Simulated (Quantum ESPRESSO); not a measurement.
# SnAs (Fm-3m): functionals and potentials for phonons, part 3 of 3

How much do the vibrations of SnAs (Fm-3m) move from one level of theory to another?

Quantum ESPRESSO 7.5; DFT LDA, scalar-relativistic, plane waves, PseudoDojo norm-conserving pseudopotentials.

So far, highest optical zone-centre mode (no LO-TO term) (cm⁻¹): step 6 (zone-centre analysis) 95.6; step 10 (PBEsol PseudoDojo norm-conserving, cell volume +2.5 %, cutoff …) 94.5.

The database entry behind the starting cell differs from later determinations by our own check (an axis about 0.7 % short against later determinations), so it need not match the best structure at ambient conditions.

**12. Relaxing the cell and atoms, LDA, JTH PAW**

The potential files change with the level, under the same file names as before.

This step: DFT LDA, scalar-relativistic, plane waves, JTH PAW pseudopotentials (Quantum ESPRESSO 7.5).

The input, relax.in:

```
&CONTROL
  calculation   = 'vc-relax'
  prefix        = 'x'
  outdir        = './tmp'
  pseudo_dir    = './pseudo'
  tprnfor       = .true.
  tstress       = .true.
  forc_conv_thr = 2.0d-05
  etot_conv_thr = 1.0d-07
  nstep         = 40
/
&SYSTEM
  ibrav       = 0
  nat         = 2
  ntyp        = 2
  ecutwfc     = 48
  ecutrho     = 240.0
  occupations = 'smearing'
  smearing    = 'mv'
  degauss     = 0.02
/
&ELECTRONS
  conv_thr         = 1.0d-11
  mixing_beta      = 0.7
  electron_maxstep = 100
/
&IONS
/
&CELL
  press_conv_thr = 0.2
/
ATOMIC_SPECIES
 Sn    118.7100  Sn.upf
 As     74.9216  As.upf
CELL_PARAMETERS angstrom
    -2.834167851    0.000000000    2.834167851
     0.000000000    2.834167851    2.834167851
    -2.834167851    2.834167851    0.000000000
ATOMIC_POSITIONS crystal
 Sn     0.000000000   0.000000000   0.000000000
 As     0.500000000   0.500000000   0.500000000
K_POINTS automatic
 12 12 12 0 0 0
```

Command:

```
$ OMP_NUM_THREADS=1 mpirun -n 4 pw.x -nk 4 -in relax.in > relax.out
```

Log:

```text
[banners, grids, parts of the stress and lines that vanish by symmetry left out]
[banner, memory and clock lines left out]
Program PWSCF v.7.5

[...]
kinetic-energy cutoff     =      48.0000  Ry
     charge density cutoff     =     240.0000  Ry
     scf convergence threshold =      1.0E-11
[...]
energy convergence thresh.=      1.0E-07
     force convergence thresh. =      2.0E-05
     press convergence thresh. =      2.0E-01
     Exchange-correlation= SLA PW NOGX NOGC
                           (   1   4   0   0   0   0   0)
[...]
48 Sym. Ops., with inversion, found
[...]
number of k points=    72  Marzari-Vanderbilt smearing, width (Ry)=  0.0200
[...]
End of self-consistent calculation
[...]
the Fermi energy is    10.9475 ev
!    total energy              =    -782.15152419 Ry
[...]
48 Sym. Ops., with inversion, found
[...]
number of k points=    72  Marzari-Vanderbilt smearing, width (Ry)=  0.0200
[...]
c_bands:  1 eigenvalues not converged
     c_bands:  1 eigenvalues not converged
     c_bands:  1 eigenvalues not converged
     c_bands:  1 eigenvalues not converged
[...]
c_bands:  1 eigenvalues not converged
     c_bands:  1 eigenvalues not converged
[...]
End of self-consistent calculation
[...]
the Fermi energy is    10.9731 ev
!    total energy              =    -782.15151966 Ry
[...]
convergence has been achieved in   9 iterations
[...]
atom    1 type  1   force =    -0.00000000    0.00000000   -0.00000000
     atom    2 type  2   force =    -0.00000000   -0.00000000    0.00000000
     Total force =     0.000000     Total SCF correction =     0.000000
[...]
total   stress  (Ry/bohr**3)                   (kbar)     P=       -0.00
[...]
XML data file, charge density, pseudopotentials, collected wavefunctions
```

It took 81 s on 4 MPI ranks of Arm Neoverse V1, shared host.

Little changed from the start: no atom moved by 0.005 Å and no cell edge by 0.1 %.

This step gave:

| Item | Value |
| --- | --- |
| volume per atom | 22.73 Å³ |
| pressure | 0 GPa |

**13. Ground state, LDA, JTH PAW**

The input, scf.in:

```
&CONTROL
  calculation = 'scf'
  prefix      = 'x'
  outdir      = './tmp'
  pseudo_dir  = './pseudo'
  tprnfor     = .true.
  tstress     = .true.
/
&SYSTEM
  ibrav       = 0
  nat         = 2
  ntyp        = 2
  ecutwfc     = 40.0
  ecutrho     = 200.0
  occupations = 'smearing'
  smearing    = 'mv'
  degauss     = 0.02
/
&ELECTRONS
  conv_thr         = 1.0d-12
  mixing_beta      = 0.7
  electron_maxstep = 100
/
ATOMIC_SPECIES
 Sn    118.7100  Sn.upf
 As     74.9216  As.upf
CELL_PARAMETERS angstrom
    -2.832755478    0.000000000    2.832755478
     0.000000000    2.832755478    2.832755478
    -2.832755478    2.832755478    0.000000000
ATOMIC_POSITIONS crystal
 Sn     0.000000000   0.000000000   0.000000000
 As     0.500000000   0.500000000   0.500000000
K_POINTS automatic
 12 12 12 0 0 0
```

Command:

```
$ OMP_NUM_THREADS=1 mpirun -n 4 pw.x -nk 4 -in scf.in > scf.out
```

Log:

```text
[banners, grids, parts of the stress and lines that vanish by symmetry left out]
[banner, memory and clock lines left out]
Program PWSCF v.7.5

[...]
kinetic-energy cutoff     =      40.0000  Ry
     charge density cutoff     =     200.0000  Ry
     scf convergence threshold =      1.0E-12
[...]
Exchange-correlation= SLA PW NOGX NOGC
                           (   1   4   0   0   0   0   0)
[...]
48 Sym. Ops., with inversion, found
[...]
number of k points=    72  Marzari-Vanderbilt smearing, width (Ry)=  0.0200
[...]
End of self-consistent calculation
[...]
the Fermi energy is    10.9732 ev
!    total energy              =    -782.15119702 Ry
[...]
convergence has been achieved in  10 iterations
[...]
atom    1 type  1   force =     0.00000000    0.00000000    0.00000000
     atom    2 type  2   force =     0.00000000    0.00000000    0.00000000
     Total force =     0.000000     Total SCF correction =     0.000000
[...]
total   stress  (Ry/bohr**3)                   (kbar)     P=        0.56
[...]
XML data file, charge density, pseudopotentials, collected wavefunctions
```

It took 8.9 s on 4 MPI ranks.

This step gave:

| Quantity | Value |
| --- | --- |
| pressure | 0.05600 GPa |

**14. Linear response at Γ, LDA, JTH PAW**

It starts from a fresh copy of the ground state of step 13.

The input, ph.in:

```
phonons
&INPUTPH
  prefix       = 'x'
  outdir       = './tmp'
  fildyn       = 'g.dyn'
  tr2_ph       = 1.0d-18
  alpha_mix(1) = 0.4
  nmix_ph      = 8
/
0.000000000000 0.000000000000 0.000000000000
```

Command:

```
$ OMP_NUM_THREADS=1 mpirun -n 4 ph.x -nk 4 -in ph.in > ph.out
```

Log:

```text
[banners, grids, parts of the stress and lines that vanish by symmetry left out]
[banner, memory and clock lines left out]
Program PHONON v.7.5

[...]
Exchange-correlation= PW
                           (   1   4   0   0   0   0   0)
[...]
kinetic-energy cut-off    =      40.0000  Ry
     charge density cut-off    =     200.0000  Ry
     convergence threshold     =      1.0E-18
[...]
Exchange-correlation= PW
                           (   1   4   0   0   0   0   0)
[...]
q = (   0.0000000   0.0000000   0.0000000 )
     49 Sym.Ops. (with q -> -q+G )
     G cutoff =  290.3462  (  14649 G-vectors)     FFT grid: ( 36, 36, 36)
     G cutoff =  232.2770  (  10489 G-vectors)  smooth grid: ( 32, 32, 32)
     number of k points=    72  Marzari-Vanderbilt smearing, width (Ry)=  0.0200
[...]
Mode symmetry, O_h (m-3m)  point group:
[...]
Representation #   1 modes #   1   2   3
[...]
End of self-consistent calculation
     Convergence has been achieved
     Representation #   2 modes #   4   5   6
[...]
End of self-consistent calculation
     Convergence has been achieved
[...]
q = (    0.000000000   0.000000000   0.000000000 )
[...]
freq (    1) =       0.026368 [THz] =       0.879543 [cm-1]
     freq (    2) =       0.026368 [THz] =       0.879543 [cm-1]
     freq (    3) =       0.026368 [THz] =       0.879543 [cm-1]
     freq (    4) =       2.861191 [THz] =      95.439054 [cm-1]
     freq (    5) =       2.861191 [THz] =      95.439054 [cm-1]
     freq (    6) =       2.861191 [THz] =      95.439054 [cm-1]
[...]
Mode symmetry, O_h (m-3m)  point group:
     freq (   1-   3) =          0.9  [cm-1]   --> T_1u G_15  G_4- I
     freq (   4-   6) =         95.4  [cm-1]   --> T_1u G_15  G_4- I
```

Elapsed: 2.3 min, on 4 MPI ranks.

Numbers from this step:

* largest acoustic frequency at the zone centre before the sum rule: 0.88 cm⁻¹
* highest optical zone-centre mode (no LO-TO term): 95.44 cm⁻¹
* lowest optical zone-centre mode: 95.44 cm⁻¹

The acoustic modes at Γ come out as far as 0.9 cm⁻¹ from zero, where they should vanish, a small numerical error.

**15. Zone-centre analysis, LDA, JTH PAW**

The input, dynmat.in:

```
&INPUT
  fildyn = 'g.dyn'
  asr    = 'simple'
  fileig = 'dynmat.eig'
/
```

Command:

```
$ dynmat.x -in dynmat.in > dynmat.out
```

Log:

```text
[banner, memory and clock lines left out]
Program DYNMAT v.7.5

     Reading Dynamical Matrix from file g.dyn
     ...Force constants read
     ...epsilon and Z* not read (not found on file)
     A direction for q was not specified:TO-LO splitting will be absent

     Polarizability (A^3 units)
     multiply by 1.000000 for Clausius-Mossotti correction
         0.000000    0.000000    0.000000
         0.000000    0.000000    0.000000
         0.000000    0.000000    0.000000

     IR activities are in (D/A)^2/amu units

# mode   [cm-1]    [THz]      IR
    1     -0.00   -0.0000    0.0000
    2     -0.00   -0.0000    0.0000
    3     -0.00   -0.0000    0.0000
    4     95.43    2.8608    0.0000
    5     95.43    2.8608    0.0000
    6     95.43    2.8608    0.0000
```

It took 0.45 s on 1 thread.

Read from the output:

```
highest optical zone-centre mode (no LO-TO term) : 95.43 cm⁻¹
lowest optical zone-centre mode                  : 95.43 cm⁻¹
```

Unit eigenvectors of the mass-weighted matrix after the sum rule; no LO-TO term. The modes at Γ (shares of kinetic energy by element, %):

| mode | frequency (cm⁻¹) | symmetry | Sn % | As % |
| --- | --- | --- | --- | --- |
| 1 | 0.0 | acoustic | 61 | 39 |
| 2 | 0.0 | acoustic | 61 | 39 |
| 3 | 0.0 | acoustic | 61 | 39 |
| 4 | 95.4 | T1u | 39 | 61 |
| 5 | 95.4 | T1u | 39 | 61 |
| 6 | 95.4 | T1u | 39 | 61 |

With LDA and JTH PAW the highest optical mode lies at 95 cm⁻¹, -0.2 % from the first level, in a cell 0.1 % smaller.

**16. All levels side by side**

Simple sum rule. Levels:

| functional | potentials | ecutwfc (Ry) | k mesh | volume (Å³/atom) | pressure (GPa) | gap (eV) | optical mode 1 (cm⁻¹) | optical mode 2 (cm⁻¹) | optical mode 3 (cm⁻¹) | mean ε∞ | CPU time (s) |
| --- | --- | --- | --- | --- | --- | --- | --- | --- | --- | --- | --- |
| LDA | PseudoDojo norm-conserving | 80 | 12x12x12 | 22.77 | -0.12 | 0 | 95.59 | 95.59 | 95.59 | – | 2092 |
| PBEsol | PseudoDojo norm-conserving | 84 | 12x12x12 | 23.32 | 0 | 0 | 94.52 | 94.52 | 94.52 | – | 2307 |
| LDA | JTH PAW | 40 | 12x12x12 | 22.73 | 0.06 | 0 | 95.43 | 95.43 | 95.43 | – | 578.4 |

**17. What came out**

```yaml
space_group_after_relaxation: Fm-3m
volume_per_atom: 22.8 Å³
highest_optical_zone_centre_mode_no_lo_to_term: 95.6 cm⁻¹
imaginary_optical_modes_at_the_zone_centre_first_level_no_q_mesh_in_this_session: none
highest_listed_optical_mode_lda_with_pseudodojo_nc: 95.59 cm⁻¹
highest_listed_optical_mode_pbesol_with_pseudodojo_nc: 94.52 cm⁻¹
highest_listed_optical_mode_lda_with_jth_paw: 95.43 cm⁻¹
```

**Reading.** Counted from their means, the levels span 2.6 % in volume and 1.1 % in the highest listed mode. Left out of this account: Wu-Cohen GGA with GBRV ultrasoft, since its relaxed cell still carried stress; vdW-DF-cx with GBRV ultrasoft, since its relaxed cell still carried stress. What is said of the levels holds for those shown. At the LDA level the optical modes of SnAs (Fm-3m) at the zone centre lie at 96 cm⁻¹. These are harmonic frequencies at zero temperature: anharmonic shifts and linewidths and thermal expansion are left out. In a metal the frequencies hang on the k mesh and the smearing, most of all near Kohn anomalies. The runs are without spin polarisation, although the cell has an odd electron count or an open d or f shell, so a magnetic state was not tested.

[Host names and launcher messages were left out of these logs when they were recorded.]

[Logs are printed without paths, hosts, clocks, repeated set-up lines and the standing remarks that a program may print on its own settings, such as how far it seeks lower states.]

[Hosts, paths, dates, database ids (printed as entryN), source tags and the programs' standing remarks are cut or masked in the printed files.]
